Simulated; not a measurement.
**LiF (Griceite, Fm-3m) under biaxial strain in the (001) plane**

Wanted: the shifts of the zone-centre modes of LiF (Griceite, Fm-3m) with strain.

Method: DFT PBE, scalar-relativistic, plane waves, PAW; PAW set soft_1.

**1. Starting point**

It takes space group Fm-3m (No. 225, cubic). Conventional cell: a = 4.028 Å, b = 4.028 Å, c = 4.028 Å, α = 90.00°, β = 90.00°, γ = 90.00°. Nearest to Li lie 6 F at 2.01 Å. Nearest to F lie 6 Li at 2.01 Å. Farther neighbours and most contacts between anions are not listed.

**2. Relaxation**

Harmonic phonons are second derivatives at a point where the forces vanish, and they are wanted at zero stress, so atoms and cell are relaxed first.

input.yaml reads:

```yaml
crystal:
  lattice:
    - [0.0, 2.014, 2.014]
    - [2.014, 0.0, 2.014]
    - [2.014, 2.014, 0.0]
  atoms:
    - { symbol: Li, position: [0.0, 0.0, 0.0] }
    - { symbol: F, position: [0.5, 0.5, 0.5] }
kpoints:
  mp_grid: { grid: [10, 10, 10] }
hamiltonian:
  xc: pbe
  pseudopotentials: { kind: paw, paw: { folder: soft_1 } }
scf:
  occupations: { method: gaussian, width: 0.02 }
output:
  forces: true
  stress: true
  eigenvalues: true
relax:
  adjacent_minimum: "off"
  f_tol: 0.005
  max_steps: 80
  cell: { stress_tol: 0.05 }
```

Launch:

```
$ dft run input.yaml --threads 4 --pin off --max-ram 10240MiB --backend cpu --events-out ev --progress --plain --runs-dir out
```

Numbers of over 12 decimals in the logs are rounded to 6 here.

The program printed:

```text
Engine: dft, aarch64-unknown-linux-gnu
Pseudopotentials: kind: paw
Pseudopotential: Li, paw, valence charge 3, recommended cutoff 420 eV (normal), soft_1/Li.paw
Pseudopotential: F, paw, valence charge 7, recommended cutoff 420 eV (normal), soft_1/F.paw
Functional definition: PBE
  parameter kappa = 0.804
  parameter beta = 0.066725
  exchange = pbe_x(kappa = kappa, mu = beta*pi^2/3)
  correlation = pbe_c(beta = beta)
Crystal: 2 atoms, lattice volume = 16.338 Å³
Basis set: ecut = 420 eV, 331 PW (Γ), exchange–correlation on 40×40×40 points (8 copies of the dense FFT grid, shifted against one another)
Bands: 9, of which v1, the nominal top of the filled ones, is band 5 counted from 1 (4 counted from 0)
Symmetry: 48 space group operations
Space group: Fm-3m (ITA 225), of the structure as read, at distance tolerance 2.5e-5 Å
k-points: 47 of 1000
Non-local potential: Li, projectors of the file, l = 0: 3, l = 1: 2, l = 2: 1
Non-local potential: F, projectors of the file, l = 0: 2, l = 1: 2, l = 2: 1
PAW form: soft (Blöchl's): semilocal exchange-correlation on the pseudo side does not see the compensation charge
PAW one-centre angular grid: Li, 110 points (default); XC on 96 Gauss nodes
PAW one-centre angular grid: F, 110 points (default); XC on 64 Gauss nodes
Initial density: superposition of atomic densities (chi_scale 0.1, normalization cell, long waves kept (reshape's long-wave potential 0.00 eV rms))
Initial wavefunctions: pseudopotential atomic-orbital guess
Functional: x = pbe(κ = 0.804, μ = 0.219515), c = pbe(β = 0.066725)
SCF iter   1: F=—  HF=-1016.038137 eV  |F-HF|=—  |Δ(HF+E_count)|=         —  Δρ=5.91e-2  dr2=2.99e-1  ethr=3.10e-3  ⟨swp⟩=5.4  Hψ=2604  notcnv=0
preconditioner: auto → none  [insulator: Δε(μ)=8.253 eV  Ē_g=21.871 eV  σ=0.020 eV  W_gap=1.00  n_scr=0 (ndim 8)  ℏωp=26.0 eV  f_vac=0.000  D(μ)=0.00/eV (n_scr^D=0)  ε∞_Penn≈2.4]
SCF iter   2: F=—  HF=-1016.138342 eV  |F-HF|=—  |Δ(HF+E_count)|=   1.00e-1  Δρ=3.12e-2  dr2=7.82e-2  ethr=2.99e-3  ⟨swp⟩=2.0  Hψ=987  notcnv=0
SCF iter   3: F=—  HF=-1016.177857 eV  |F-HF|=—  |Δ(HF+E_count)|=   3.95e-2  Δρ=1.76e-2  dr2=2.52e-2  ethr=7.82e-4  ⟨swp⟩=2.0  Hψ=798  notcnv=0
SCF iter   4: F=—  HF=-1016.173087 eV  |F-HF|=—  |Δ(HF+E_count)|=   4.77e-3  Δρ=1.24e-3  dr2=1.53e-4  ethr=2.52e-4  ⟨swp⟩=2.4  Hψ=741  notcnv=0
SCF iter   5: F=—  HF=-1016.173258 eV  |F-HF|=—  |Δ(HF+E_count)|=   1.71e-4  Δρ=8.03e-5  dr2=3.38e-7  ethr=1.53e-6  ⟨swp⟩=2.6  Hψ=808  notcnv=0
SCF iter   6: F=—  HF=-1016.173209 eV  |F-HF|=—  |Δ(HF+E_count)|=   4.97e-5  Δρ=1.31e-5  dr2=1.31e-8  ethr=1.00e-9  ⟨swp⟩=5.0  Hψ=2057  notcnv=0
SCF iter   7: F=-1016.173209 eV  HF=-1016.173209 eV  |F-HF|=7.92e-10  |Δ(HF+E_count)|=   1.88e-8  Δρ=2.34e-6  dr2=2.89e-10  ethr=1.31e-10  ⟨swp⟩=1.1  Hψ=1318  notcnv=0
SCF 1 converged in 7 iterations: F = -1016.173209 eV  dr2 = 2.89e-10
  greatest PAW one-centre occupation: 1.000 electrons in one spin orbital (limit 2), on the Li atom at site 0 (counted from 0), in its partial waves of l = 0
relax step   1: F+E_penalty+E_count = -1016.17320871 eV  Δ(F+E_penalty+E_count) = +0.000e0 eV  max|allowed force component| = 6.837e-29 eV/Å  Δτ_max = 0.0000 Å  P = +2.071 GPa  Ω = 16.338 Å³  (7 SCF iters, dr2 threshold 1.00e-7 eV, accepted)
Crystal: 2 atoms, lattice volume = 16.483 Å³
Initial density: handed on by an earlier stage of this run
Initial wavefunctions: those handed on with the density
iter 1 solved again at ethr=2.73e-7 eV; its pass at ethr=3.10e-3 eV (dr2=2.73e-5 eV) is discarded
SCF iter   1: F=—  HF=-1016.174463 eV  |F-HF|=—  |Δ(HF+E_count)|=         —  Δρ=6.10e-4  dr2=2.57e-5  ethr=2.73e-7  ⟨swp⟩=2.0  Hψ=3398  notcnv=0
preconditioner: auto → none  [insulator: Δε(μ)=9.020 eV  Ē_g=22.601 eV  σ=0.020 eV  W_gap=1.00  n_scr=0 (ndim 8)  ℏωp=25.9 eV  f_vac=0.000  D(μ)=0.00/eV (n_scr^D=0)  ε∞_Penn≈2.3]
SCF iter   2: F=—  HF=-1016.174405 eV  |F-HF|=—  |Δ(HF+E_count)|=   5.79e-5  Δρ=1.87e-4  dr2=3.66e-6  ethr=2.57e-7  ⟨swp⟩=2.0  Hψ=564  notcnv=0
SCF iter   3: F=—  HF=-1016.174405 eV  |F-HF|=—  |Δ(HF+E_count)|=   5.92e-7  Δρ=1.15e-4  dr2=9.86e-7  ethr=3.66e-8  ⟨swp⟩=2.0  Hψ=546  notcnv=0
SCF iter   4: F=-1016.174405 eV  HF=-1016.174405 eV  |F-HF|=1.65e-8  |Δ(HF+E_count)|=   9.68e-8  Δρ=1.09e-5  dr2=9.31e-9  ethr=2.00e-9  ⟨swp⟩=2.0  Hψ=1401  notcnv=0
SCF 2 converged in 4 iterations: F = -1016.174405 eV  dr2 = 9.31e-9
relax step   2: F+E_penalty+E_count = -1016.17440491 eV  Δ(F+E_penalty+E_count) = -1.196e-3 eV  max|allowed force component| = 1.003e-29 eV/Å  Δτ_max = 0.0000 Å  P = +1.369 GPa  Ω = 16.483 Å³  energy of the carried Pulay correction = -3.494e-4 eV  (4 SCF iters, dr2 threshold 2.00e-7 eV, accepted)
Crystal: 2 atoms, lattice volume = 16.771 Å³
iter 1 solved again at ethr=1.00e-6 eV; its pass at ethr=3.10e-3 eV (dr2=1.00e-4 eV) is discarded
SCF iter   1: F=—  HF=-1016.175043 eV  |F-HF|=—  |Δ(HF+E_count)|=         —  Δρ=1.19e-3  dr2=9.78e-5  ethr=1.00e-6  ⟨swp⟩=2.0  Hψ=3405  notcnv=0
preconditioner: auto → none  [insulator: Δε(μ)=8.872 eV  Ē_g=22.417 eV  σ=0.020 eV  W_gap=1.00  n_scr=0 (ndim 8)  ℏωp=25.6 eV  f_vac=0.000  D(μ)=0.00/eV (n_scr^D=0)  ε∞_Penn≈2.3]
SCF iter   2: F=—  HF=-1016.174966 eV  |F-HF|=—  |Δ(HF+E_count)|=   7.72e-5  Δρ=3.71e-4  dr2=1.44e-5  ethr=9.78e-7  ⟨swp⟩=2.0  Hψ=564  notcnv=0
SCF iter   3: F=—  HF=-1016.174964 eV  |F-HF|=—  |Δ(HF+E_count)|=   1.98e-6  Δρ=2.28e-4  dr2=3.93e-6  ethr=1.44e-7  ⟨swp⟩=2.0  Hψ=543  notcnv=0
SCF iter   4: F=-1016.174965 eV  HF=-1016.174965 eV  |F-HF|=6.81e-8  |Δ(HF+E_count)|=   4.50e-7  Δρ=2.16e-5  dr2=3.84e-8  ethr=2.00e-9  ⟨swp⟩=2.3  Hψ=1546  notcnv=0
SCF 3 converged in 4 iterations: F = -1016.174965 eV  dr2 = 3.84e-8
relax step   3: F+E_penalty+E_count = -1016.17496462 eV  Δ(F+E_penalty+E_count) = -5.597e-4 eV  max|allowed force component| = 3.004e-29 eV/Å  Δτ_max = 0.0000 Å  P = +0.035 GPa  Ω = 16.771 Å³  energy of the carried Pulay correction = -1.040e-3 eV  (4 SCF iters, dr2 threshold 2.00e-7 eV, accepted)
[...]
relax step   4: F+E_penalty+E_count = -1016.17610424 eV  Δ(F+E_penalty+E_count) = -1.140e-3 eV  max|allowed force component| = 2.998e-29 eV/Å  Δτ_max = 0.0000 Å  P = +0.198 GPa  Ω = 16.771 Å³  stress off target by 1.98e-1 GPa  SCF on the basis re-selected at this cell (its energy is not comparable with the rows above)  (5 SCF iters)
[...]
relax step   5: F+E_penalty+E_count = -1016.17602572 eV  Δ(F+E_penalty+E_count) = +7.852e-5 eV  max|allowed force component| = 1.061e-29 eV/Å  Δτ_max = 0.0000 Å  P = +0.019 GPa  Ω = 16.815 Å³  energy of the carried Pulay correction = -1.075e-4 eV  (3 SCF iters, dr2 threshold 9.77e-8 eV, accepted)
iter 1 solved again at ethr=4.89e-6 eV; its pass at ethr=3.10e-3 eV (dr2=4.89e-4 eV) is discarded
SCF iter   1: F=—  HF=-1016.176264 eV  |F-HF|=—  |Δ(HF+E_count)|=         —  Δρ=2.90e-5  dr2=5.95e-8  ethr=4.89e-6  ⟨swp⟩=1.9  Hψ=3471  notcnv=0
eigensolver tolerance schedule: the retry pair's looser diagonalisation over-reported the residual by 8205.27 of it (diagonalisation noise at an unbounded share of the residual, at the tolerance the schedule requests for it); recorded, not acted on — ethr = c·dr2/N_el stays at c = 1.0e-1
preconditioner: auto → none  [insulator: Δε(μ)=8.844 eV  Ē_g=22.384 eV  σ=0.020 eV  W_gap=1.00  n_scr=0 (ndim 8)  ℏωp=25.6 eV  f_vac=0.000  D(μ)=0.00/eV (n_scr^D=0)  ε∞_Penn≈2.3]
SCF iter   2: F=—  HF=-1016.176213 eV  |F-HF|=—  |Δ(HF+E_count)|=   5.15e-5  Δρ=1.57e-5  dr2=1.46e-8  ethr=5.95e-10  ⟨swp⟩=2.0  Hψ=658  notcnv=0
SCF iter   3: F=—  HF=-1016.176213 eV  |F-HF|=—  |Δ(HF+E_count)|=   2.25e-8  Δρ=4.21e-6  dr2=1.66e-9  ethr=1.46e-10  ⟨swp⟩=2.6  Hψ=661  notcnv=0
SCF iter   4: F=—  HF=-1016.176213 eV  |F-HF|=—  |Δ(HF+E_count)|=  2.33e-10  Δρ=1.34e-6  dr2=1.46e-10  ethr=1.66e-11  ⟨swp⟩=2.0  Hψ=596  notcnv=0
SCF iter   5: F=-1016.176213 eV  HF=-1016.176213 eV  |F-HF|=3.04e-11  |Δ(HF+E_count)|=  6.14e-12  Δρ=4.16e-7  dr2=5.74e-12  ethr=1.00e-12  ⟨swp⟩=5.0  Hψ=1414  notcnv=0
SCF 6 converged in 5 iterations: F = -1016.176213 eV  dr2 = 5.74e-12
relax step   6: F+E_penalty+E_count = -1016.17621259 eV  Δ(F+E_penalty+E_count) = -1.869e-4 eV  max|allowed force component| = 6.377e-30 eV/Å  Δτ_max = 0.0000 Å  P = +0.024 GPa  Ω = 16.815 Å³  stress off target by 2.37e-2 GPa  SCF on the basis re-selected at this cell (its energy is not comparable with the rows above)  (5 SCF iters)
basis re-selected at this cell: Δ(F+E_penalty+E_count) = -1.869e-4 eV, ΔP = +0.005 GPa vs the last step (what re-selecting the basis moved, of the pressure what is left beyond the Pulay correction that the steps carried, after the strain that the cell walked since its last selection, with what the two solves' SCF thresholds leave and, on support functions, any second-order correction that the steps lacked; it is no m [...]
SCF converged after 5 iterations
Free energy (F): -1016.176213 eV
Harris-Foulkes:  -1016.176213 eV  (|F-HF|=3.04e-11)
Internal energy: -1016.176213 eV  (E = F + TS)
E sigma→0 (E₀):  -1016.176213 eV
Fermi energy:    5.157552 eV
--- Per-component energies (eV) ---
  E_band       = -120.087394
  E_kinetic    = 215.875993
  E_local      = -661.830206  (includes V_loc(G=0)·N_el)
  E_nonlocal   = 67.633997
  E_hartree    = 230.366420
  E_xc         = -87.136963
  E_vxc        = -111.834319  (∫ρ·V_xc dr)
  E_paw        = -229.266344  (= ΣΔE_a)
  E_vpaw       = -90.666715  (= ΣTr[D̂ρ^β])
  E_aug_tail   = 0.001049  (compensation charges beyond the density's cutoff)
  E_ewald      = -551.820158
  E_smearing   = -0.000000  (= −TS)
  E_closure    = 0.000000  (closes the sum)
  Σ components = -1016.176213   (vs F -1016.176213, Δ=0.00e0)
--- Forces (eV/Å), atoms counted from 1 ---
  atom   1  Li    -0.00000000     0.00000000     0.00000000
  atom   2  F      0.00000000    -0.00000000     0.00000000
  max |Σ_I F_I| component: 1.25e-29 eV/Å
--- Stress (GPa, compression-positive) ---
        0.023700      -0.000000      -0.000000
       -0.000000       0.023700      -0.000000
       -0.000000       0.000000       0.023700
  P = ⅓ Tr σ = 0.0237 GPa (0.237 kbar)
--- Band table (eV; the first three rows and the last of 47) ---
  k-point 0: bands = ["-40.2235", "-19.1515", "0.7355", "0.7355", "0.7355", "9.5796", "24.3175", "24.3175", "24.3175"]
  k-point 1: bands = ["-40.2186", "-19.1147", "0.4565", "0.7138", "0.7138", "9.8731", "21.7485", "23.1273", "23.1273"]
  k-point 2: bands = ["-40.2057", "-19.0163", "-0.2101", "0.6584", "0.6584", "10.5353", "19.3108", "21.6760", "21.6760"]
  k-point 46: bands = ["-40.1578", "-18.5192", "-1.5358", "-0.9458", "-0.0491", "15.4387", "15.7888", "17.9046", "19.7192"]
--- Relaxed structure (4 steps of the walk, 4 accepted, 2 SCFs on fresh bases) ---
  F+E_penalty+E_count = -1016.17621259 eV   max|allowed force component| = 6.377e-30 eV/Å   (the final SCF, on the basis selected at the relaxed cell)
  cell:  # Å, volume = 16.8145 Å³
    - [0, 2.033378, 2.033378]
    - [2.033378, 0, 2.033378]
    - [2.033378, 2.033378, 0]
  atoms:
    - { symbol: Li, position: [0, 0, 0] }
    - { symbol: F, position: [0.5, 0.5, 0.5] }
```

Run time: 2.4 s. Hardware: 4 threads of Arm Neoverse N1, shared host; peak memory 0.27 GiB; 6.7 s of CPU time.

The steps of the relaxation:

| step | energy less that of the first step (eV) | largest force component (eV/Å) | pressure (GPa) | volume (Å³) |
| --- | --- | --- | --- | --- |
| 1 | 0.0000 | 0.0000 | 2.07 | 16.34 |
| 2 | -0.0012 | 0.0000 | 1.37 | 16.48 |
| 3 | -0.0018 | 0.0000 | 0.04 | 16.77 |
| 4* | -0.0029 | 0.0000 | 0.20 | 16.77 |
| 5 | -0.0028 | 0.0000 | 0.02 | 16.81 |
| 6* | -0.0030 | 0.0000 | 0.02 | 16.81 |

Relaxation steps marked * repeat the geometry before them on a plane-wave basis chosen anew for their cell, so energy and pressure can jump there.

The run keeps the 48 symmetry operations that it works with, so distortions that break them were not tested.

| conventional cell, symmetrised | before | after | change |
| --- | --- | --- | --- |
| a (Å) | 4.028 | 4.067 | +1.0 % |
| b (Å) | 4.028 | 4.067 | +1.0 % |
| c (Å) | 4.028 | 4.067 | +1.0 % |
| volume (Å³/atom) | 8.17 | 8.41 | +2.9 % |

The relaxed structure:

```
Li F
1.0
     0.00000    2.03338    2.03338
     2.03338    0.00000    2.03338
     2.03338    2.03338    0.00000
Li F
1 1
Direct
  0.00000 0.00000 0.00000
  0.50000 0.50000 0.50000
```

This step gave:

* pressure: 0.02370 GPa
* gap on the k-mesh: 8.844 eV
* volume per atom: 8.407 Å³

In this step the volume went from 8.17 to 8.41 Å³/atom.

**3. Tight relaxation**

Phonons need small forces and stress, so the relaxation is finished with tight tolerances on 12×12×12 k points.

input.yaml, the sections that differ from step 2:

```yaml
crystal:
  lattice:
    - [0.0, 2.0333783965, 2.0333783965]
    - [2.0333783965, 0.0, 2.0333783965]
    - [2.0333783965, 2.0333783965, 0.0]
  atoms:
    - { symbol: Li, position: [0.0, 0.0, 0.0] }
    - { symbol: F, position: [0.5, 0.5, 0.5] }
kpoints:
  mp_grid: { grid: [12, 12, 12] }
scf:
  occupations: { method: fixed }
relax:
  adjacent_minimum: "off"
  f_tol: 0.001
  max_steps: 60
  cell: { stress_tol: 0.01 }
# hamiltonian, output: as in step 2
```

The program printed:

```text
[...]
Crystal: 2 atoms, lattice volume = 16.815 Å³
Basis set: ecut = 420 eV, 331 PW (Γ), exchange–correlation on 40×40×40 points (8 copies of the dense FFT grid, shifted against one another)
Bands: 9, of which v1, the nominal top of the filled ones, is band 5 counted from 1 (4 counted from 0)
Symmetry: 48 space group operations
[...]
k-points: 72 of 1728
[...]
-0.000000      -0.000000       0.002526
  P = ⅓ Tr σ = 0.0025 GPa (0.025 kbar)
--- Band table (eV; the first three rows and the last of 72) ---
[...]
--- Relaxed structure (3 steps of the walk, 3 accepted, 1 SCFs on fresh bases) ---
[...]
cell:  # Å, volume = 16.8202 Å³
    - [0, 2.033609, 2.033609]
    - [2.033609, 0, 2.033609]
    - [2.033609, 2.033609, 0]
  atoms:
    - { symbol: Li, position: [0, 0, 0] }
    - { symbol: F, position: [0.5, 0.5, 0.5] }
[key lines of the parts left out:]
SCF converged after 6 iterations
Free energy (F): -1016.176277 eV
Fermi energy:    0.733192 eV
```

It took 2 s on 4 threads; peak memory 0.27 GiB.

Little changed from the start: no atom moved by 0.005 Å and no cell edge by 0.1 %.

This step gave:

| Quantity | Value |
| --- | --- |
| pressure | 0.002526 GPa |
| gap on the k-mesh | 8.841 eV |
| volume per atom | 8.410 Å³ |

The forces vanish by symmetry and the pressure is 0.003 GPa, within the tolerances set. The cell now holds 8.41 Å³/atom.

(Part 1 of 3 ends here.)

[Logs are printed without paths, hosts, clocks, repeated set-up lines and the standing remarks that a program may print on its own settings, such as how far it seeks lower states.]

[Hosts, paths, dates, database ids (printed as entryN), source tags and the programs' standing remarks are cut or masked in the printed files.]
